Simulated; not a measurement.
# A T-MoS2 monolayer in a cell of 7 units: does it distort?, part 2 of 2

Aim: test whether a periodic distortion survives relaxation in a T-MoS2 monolayer in a cell of 7 units, and see what it does to the bands.

DFT, PBEsol, plane-wave PAW, default files, scalar-relativistic.

So far: The starting structure; Effective bands.

### 2. Effective bands (continued)

The DOS has structure finer than the step of the table below, so its rows give means over 0.5 eV, whole bins alone (the curve runs from -16.2 to 3.42 eV). Peaks (eV: height): total -12.78: 18.7, -5.08: 20.0, -3.58: 20.8, 2.52: 25.4; S 3p -4.98: 12.4, -3.58: 12.4, 1.12: 6.73, 2.62: 7.54; Mo 4d -3.08: 6.93, -0.68: 6.85, 1.12: 8.90, 2.52: 16.2; S 3s -12.28: 15.1; Mo 5s -13.98: 1.40, -13.58: 1.20, -5.78: 0.530.

* holds the states left over by the projection beside any projected weight of its own. The DOS by E, zero at the valence-band maximum; means over each step; values in states/eV/cell:

```
E (eV)    total     S 3p    Mo 4d    S 3s   Mo 5s   Mo 5p*
 -15.0   5.6e-5        0        0  3.1e-5  2.4e-5        0
 -14.5    0.623   0.0104  0.00282   0.346   0.262  0.00108
 -14.0     3.35   0.0858   0.0321    1.97    1.24   0.0159
 -13.5     5.10    0.185    0.185    3.58    1.09   0.0534
 -13.0     14.0    0.426     1.57    10.9   0.974    0.156
 -12.5     17.7    0.418     2.49    14.0   0.575    0.149
 -12.0     13.7    0.272     1.43    11.6   0.224    0.127
 -11.5     1.51   0.0247    0.130    1.33  0.0133   0.0169
 -11.0        0        0        0       0       0        0
 -10.5        0        0        0       0       0        0
 -10.0        0        0        0       0       0        0
  -9.5        0        0        0       0       0        0
  -9.0        0        0        0       0       0        0
  -8.5        0        0        0       0       0        0
  -8.0        0        0        0       0       0        0
  -7.5        0        0        0       0       0        0
  -7.0  0.00179  0.00106   5.6e-4       0  1.5e-4   1.9e-5
  -6.5     1.92     1.13    0.602  0.0160   0.147   0.0223
  -6.0     7.20     4.15     2.34   0.144   0.467   0.0937
  -5.5     14.0     7.92     4.94   0.447   0.493    0.209
  -5.0     19.1     11.8     6.09   0.504   0.322    0.363
  -4.5     15.0     9.31     4.46   0.625   0.341    0.298
  -4.0     18.3     10.9     5.60   0.977   0.385    0.373
  -3.5     19.6     11.5     6.63   0.807   0.191    0.392
  -3.0     18.7     11.1     6.56   0.596   0.115    0.348
  -2.5     17.6     11.4     5.34   0.440  0.0933    0.370
  -2.0     15.5     10.5     4.11   0.415  0.0921    0.338
  -1.5     15.8     9.80     5.26   0.314  0.0895    0.306
  -1.0     16.3     10.1     5.61   0.196  0.0688    0.295
  -0.5     11.7     5.60     5.67  0.1000  0.0837    0.212
   0.0     5.61     2.23     3.20  0.0227  0.0601   0.0987
   0.5     4.62     1.43     3.04  0.0146  0.0477   0.0864
   1.0     12.8     5.20     7.17  0.0591   0.130    0.280
   1.5     8.49     3.12     5.01  0.0587  0.0884    0.207
   2.0     9.09     2.33     6.30   0.110  0.0867    0.264
   2.5     21.8     6.42     13.9   0.358   0.150    0.949
   3.0     15.3     5.25     8.65   0.484  0.0865    0.884
```

This run's widths, added to any smearing of the DOS itself: Gaussian 0.1 eV, Lorentzian 0.1 eV plus 0.03 an eV of depth. Table of intensity by binding energy, zero at the valence-band maximum; values in % of the maximum within 13 eV:

```
binding energy (eV)  21.2 eV  150 eV  400 eV  1486.7 eV  5414.7 eV
               -1.0     1.54    1.43    1.55      0.905      0.344
               -0.5     2.99    2.54    2.91       1.69      0.580
                0.0     36.6    24.1    33.8       20.0       5.73
                0.5     67.8    50.3    63.4       36.5       10.6
                1.0     86.8    82.9    83.3       44.7       13.3
                1.5     84.0    80.9    81.4       44.2       14.0
                2.0     76.9    84.6    76.3       40.1       13.5
                2.5     90.0    92.8    88.5       47.5       15.8
                3.0     98.4    94.7    96.8       54.0       18.5
                3.5     99.3    98.0    99.0       55.8       20.4
                4.0     88.9    92.6    90.5       51.5       20.6
                4.5     75.8    79.1    76.4       42.6       16.3
                5.0     91.2    91.1    89.9       49.4       17.3
                5.5     68.7    65.6    67.9       38.5       14.3
                6.0     36.6    35.7    36.2       20.4       7.88
                6.5     12.9    13.0    13.0       7.36       2.98
                7.0     3.41    3.77    3.78       2.34       1.17
                7.5     1.87    2.36    2.36       1.61      0.968
                8.0     1.25    1.88    1.88       1.40      0.983
                8.5    0.910    1.73    1.72       1.41       1.11
                9.0    0.702    1.79    1.77       1.59       1.36
                9.5    0.561    2.06    2.04       1.96       1.79
               10.0    0.460    2.66    2.63       2.67       2.55
               10.5    0.386    3.97    3.93       4.15       4.08
               11.0    0.328    7.42    7.34       7.99       8.00
               11.5        -    23.0    22.7       25.3       25.7
               12.0        -    73.3    72.4       80.3       81.2
               12.5        -    91.0    91.1       99.7       99.7
               13.0        -    72.1    71.4       78.8       80.2
               13.5        -    35.4    33.8       38.3       40.6
               14.0        -    19.0    17.9       20.7       22.9
               14.5        -    8.09    7.67       8.81       9.66
               15.0        -    3.51    3.39       3.78       4.00
               15.5        -    2.13    2.07       2.27       2.35
               16.0        -    1.48    1.44       1.56       1.60
```

Maxima picked by a test of local sharpness, so broad peaks and shoulders can be missing; peaks within 0.45 eV of a curve's cut are left out. Valence peaks, by row:

```
photon energy (eV)  binding energy (eV)  height (% of the maximum within 13 eV)  main shell  its share (%)
              21.2                5.059                                   91.97       Mo 4d          53.87
              21.2                3.559                                     100       Mo 4d          54.71
              21.2                3.059                                   99.11       Mo 4d          56.18
              21.2                1.559                                   84.52       Mo 4d          54.37
              21.2               0.9095                                   87.08       Mo 4d          56.29
              21.2               0.2095                                    60.4       Mo 4d          73.62
               150                12.41                                   91.27        S 3s          92.47
               150                5.009                                   91.34        S 3p          81.71
               150                3.609                                     100        S 3p           79.5
               150                3.059                                   94.95        S 3p          79.71
               150                2.309                                   93.87        S 3p          84.54
               150                1.609                                   81.95        S 3p          82.38
               150                1.059                                    83.8        S 3p          83.74
               400                12.46                                   91.33        S 3s          82.75
               400                5.059                                   90.54       Mo 4d          47.94
               400                3.609                                     100       Mo 4d          47.61
               400                3.109                                   97.58       Mo 4d          50.15
               400                1.559                                   82.08       Mo 4d          49.03
               400                1.009                                   83.43       Mo 4d          49.34
               400               0.2095                                   55.79       Mo 4d           69.8
              1487                12.46                                     100        S 3s          89.23
              1487                5.109                                   50.02       Mo 4d          59.02
              1487                3.609                                   56.35       Mo 4d          56.99
              1487                1.559                                   44.67       Mo 4d          60.77
              1487               0.7595                                   45.54       Mo 4d          68.28
              1487               0.2095                                   33.04       Mo 4d           79.5
              5415                12.46                                     100        S 3s          95.52
              5415                5.109                                   17.53       Mo 4d          44.59
              5415                3.659                                   20.95       Mo 4d          40.09
              5415                1.609                                   14.31       Mo 4d          49.38
```

From the valence-band maximum. Planar mean, electrostatic potential against z:

```
z (Å)  planar mean, electrostatic potential (eV)
    0                                       5.73
    1                                       5.73
    2                                       5.73
    3                                       5.73
    4                                       5.73
    5                                       5.71
    6                                       5.16
    7                                      -3.67
    8                                      -6.78
    9                                      -18.6
   10                                      -6.69
   11                                      -4.30
   12                                       5.12
   13                                       5.71
   14                                       5.73
   15                                       5.73
   16                                       5.73
   17                                       5.73
```

Shapes are the site's partial DOS without matrix elements, which overweights lines from ligand s bands. Table of intensity by emission energy less the core level's binding energy, zero at the valence-band maximum; read off at these points; values in % of the unpolarised maximum:

```
emission energy less the core level's binding energy (eV)  S K-beta  S K-beta, E along x  S K-beta, E along y  S K-beta, E along z  S L2,3  Mo L-beta2
                                                   -16.00     0.529                0.521                0.523                0.542    1.53        3.10
                                                   -15.50     0.625                0.614                0.616                0.645    2.34        3.82
                                                   -15.00     0.790                0.769                0.773                0.827    4.43        4.91
                                                   -14.50      1.10                 1.07                 1.07                 1.17    10.5        6.60
                                                   -14.00      1.64                 1.61                 1.62                 1.68    22.9        9.24
                                                   -13.50      2.39                 2.42                 2.42                 2.34    46.2        12.9
                                                   -13.00      3.11                 3.16                 3.13                 3.03    81.0        16.7
                                                   -12.50      3.27                 3.27                 3.22                 3.32    99.9        18.5
                                                   -12.00      2.78                 2.76                 2.66                 2.92    80.2        17.1
                                                   -11.50      2.09                 2.08                 2.00                 2.19    36.6        13.9
                                                   -11.00      1.72                 1.73                 1.69                 1.73    11.3        10.9
                                                   -10.50      1.69                 1.71                 1.70                 1.66    4.51        9.19
                                                   -10.00      1.86                 1.90                 1.90                 1.78    2.57        8.54
                                                    -9.50      2.17                 2.23                 2.23                 2.03    1.71        8.71
                                                    -9.00      2.64                 2.74                 2.75                 2.42    1.24        9.60
                                                    -8.50      3.36                 3.53                 3.56                 2.99   0.956        11.3
                                                    -8.00      4.54                 4.86                 4.91                 3.86   0.774        14.1
                                                    -7.50      6.79                 7.48                 7.59                 5.31   0.663        18.7
                                                    -7.00      12.0                 13.8                 14.1                 8.14   0.650        26.3
                                                    -6.50      23.9                 27.9                 29.0                 14.8   0.967        37.9
                                                    -6.00      43.4                 48.9                 51.1                 30.3    2.12        53.0
                                                    -5.50      66.8                 72.6                 73.0                 54.8    3.92        68.7
                                                    -5.00      84.1                 90.0                 84.7                 77.7    5.09        80.9
                                                    -4.50      90.4                 90.7                 83.3                 97.2    6.50        89.1
                                                    -4.00      95.4                 89.7                 84.4                  112    8.08        95.4
                                                    -3.78      97.6                 91.8                 87.5                  114    8.11        97.5
                                                    -3.50      99.4                 94.9                 93.0                  110    7.54        99.4
                                                    -3.18     100.0                 96.5                100.0                  103    6.52       100.0
                                                    -3.08     100.0                 96.3                  102                  102    6.18        99.8
                                                    -3.00     100.0                 96.0                  103                  101    5.91        99.5
                                                    -2.68      99.7                 93.0                  106                  100    5.02        97.7
                                                    -2.50      99.1                 90.6                  105                  102    4.68        96.2
                                                    -2.00      95.0                 82.2                 92.6                  110    4.04        92.1
                                                    -1.50      88.6                 75.0                 79.2                  112    3.14        88.6
                                                    -1.00      77.5                 64.2                 64.0                  104    2.10        83.2
                                                    -0.50      55.3                 45.7                 43.4                 76.8    1.18        72.3
                                                     0.00      30.4                 27.3                 23.2                 40.7   0.481        55.5
                                                     0.50      13.9                 13.1                 10.9                 17.8   0.181        37.9
                                                     1.00      7.10                 6.53                 5.92                 8.87   0.121        25.1
```

Sums over each group's atoms; left-over states aren't shared out by site. Site centres, by row:

```
  group  element  shell  occupied states  centre of occupied part (eV)  centre up to the window's top (eV)
layer 1        S     3s            12.35                         -11.6                              -11.24
layer 1        S     3p            29.69                         -3.29                              -2.297
layer 2       Mo     5s            3.662                         -9.75                              -8.827
layer 2       Mo     4d            36.02                        -3.777                              -1.435
layer 3        S     3s            12.33                        -11.59                              -11.21
layer 3        S     3p            29.73                        -3.265                              -2.289
```

Recipe: projected DOS times atomic cross section and asymmetry factor (linear light, 10° from the polarisation), occupied states only, Fermi edge at 77 K, a Lorentzian width of 0.1 eV growing by 0.03 eV per eV of binding energy, and a resolution of 0.1 eV. Each atom is damped by exp[−depth/(λ cos θ)], θ = 0° from the normal, λ from the universal curve. Curves are cut 10 eV under the photon energy, above any shell that the free atom's threshold puts out of reach, or at the lower edge of the window: 11.1 eV at 21.2 eV, 16.2 eV at 150 eV, 16.2 eV at 400 eV, 16.2 eV at 1486.7 eV and 16.2 eV at 5414.7 eV. A star in tables and legends marks shells that hold the states left over by the projection (1.1 % of the filled ones), a stand-in for orbitals that the files don't project on. Matrix elements of the solid and inelastic losses aren't modelled, nor non-dipole terms, which matter above 3 keV.

Share of each shell in the spectrum's area (%), by photon energy:

```
shell  21.2 eV  150 eV  400 eV  1486.7 eV  5414.7 eV
 S 3s      0.0    27.3    24.4       41.5       71.5
 S 3p     44.9    60.5    35.2       18.4        7.3
Mo 5s      0.0     0.5     0.5        1.3        4.3
Mo 4d     55.0    11.7    39.8       38.5       16.4
```

The largest force component on a free atom is 0.010 eV/Å, so the atoms are at rest for these settings too.

### 3. Summary of results

```yaml
least_gap_of_the_main_run_on_its_meshes_and_path: 0.26 eV
valence_top_among_the_solved_points: -0.02 eV, weight 0.38 at (0.04, 0.86, 0.00) of the small cell's zone
conduction_bottom_among_the_solved_points: 0.26 eV, weight 0.48 at (0.00, 0.00, 0.00) of the small cell's zone
weight_of_the_stored_levels_near_the_edges_6_ev_each_way_at_most_held_by_levels_of_under_half_a_state: 99 %, in 43.8 levels a point
ionisation_potential_upper_and_lower_face: 5.73 and 5.73 eV
strongest_listed_peak_within_13_ev_of_the_zero_at_1486p7_ev: 12.5 eV binding, mostly S 3s
strongest_listed_peak_within_13_ev_of_the_zero_at_21p2_ev: 3.6 eV binding, mostly Mo 4d
mo_4d_centre_of_the_filled_part: -3.78 eV (5.1 states an atom)
```

**Reading.** In a T-MoS2 monolayer in a cell of 7 units, 0 % of the unfolded weight of the stored levels near the edges (6 eV each way at most) lies in levels of weight 0.8 or more, which follow one band of the small cell, and 99 % in levels under 0.5 (counting the strongest levels, 40 or so a point); close or degenerate levels can share a band's weight without a visible splitting, and the cell has a gap of 0.26 eV. At 21.2 eV the valence spectrum has its highest listed peaks within 10.7 eV at 0.9 eV (Mo 4d), 1.6 eV (Mo 4d), 3.1 eV (Mo 4d), 3.6 eV (Mo 4d) and 5.1 eV (Mo 4d). At 1486.7 eV the valence spectrum has its highest listed peaks within 13 eV at 0.8 eV (Mo 4d), 1.6 eV (Mo 4d), 3.6 eV (Mo 4d), 5.1 eV (Mo 4d) and 12.5 eV (S 3s). The shell named is the one with most of the intensity, cross sections included, not always the one with most states there. In the main run, from 1486.7 eV towards hard X-rays the S 3s share grows by 30 points, as its cross section falls more slowly with photon energy than those of the shells it gains on. Semilocal Kohn–Sham gaps are too small. Point labels of the unfolded spectra are those of the small cell's ideal zone; band tables of other cells use their own zones, and a strained cell shifts the points a little. In an ordered cell, fractional weights come from the new period, which folds the small cell's bands onto each other and mixes them.

Cost of the run (SCF, states at listed k-points, fields at the nuclei and DOS, PBEsol, MoS2, 21 atoms, k-mesh 6×6×1, cutoff 420 eV): 4 min of wall time on 8 threads of Arm Neoverse V1, shared host.

[Logs are printed without paths, hosts, clocks, repeated set-up lines and the standing remarks that a program may print on its own settings, such as how far it seeks lower states.]

[Hosts, paths, dates, database ids (printed as entryN), source tags and the programs' standing remarks are cut or masked in the printed files.]

[Maps of the electrostatic potential energy from the program leave out the sawtooth potential of an applied field or a dipole correction, so their vacuum need not be flat; work functions include it.]
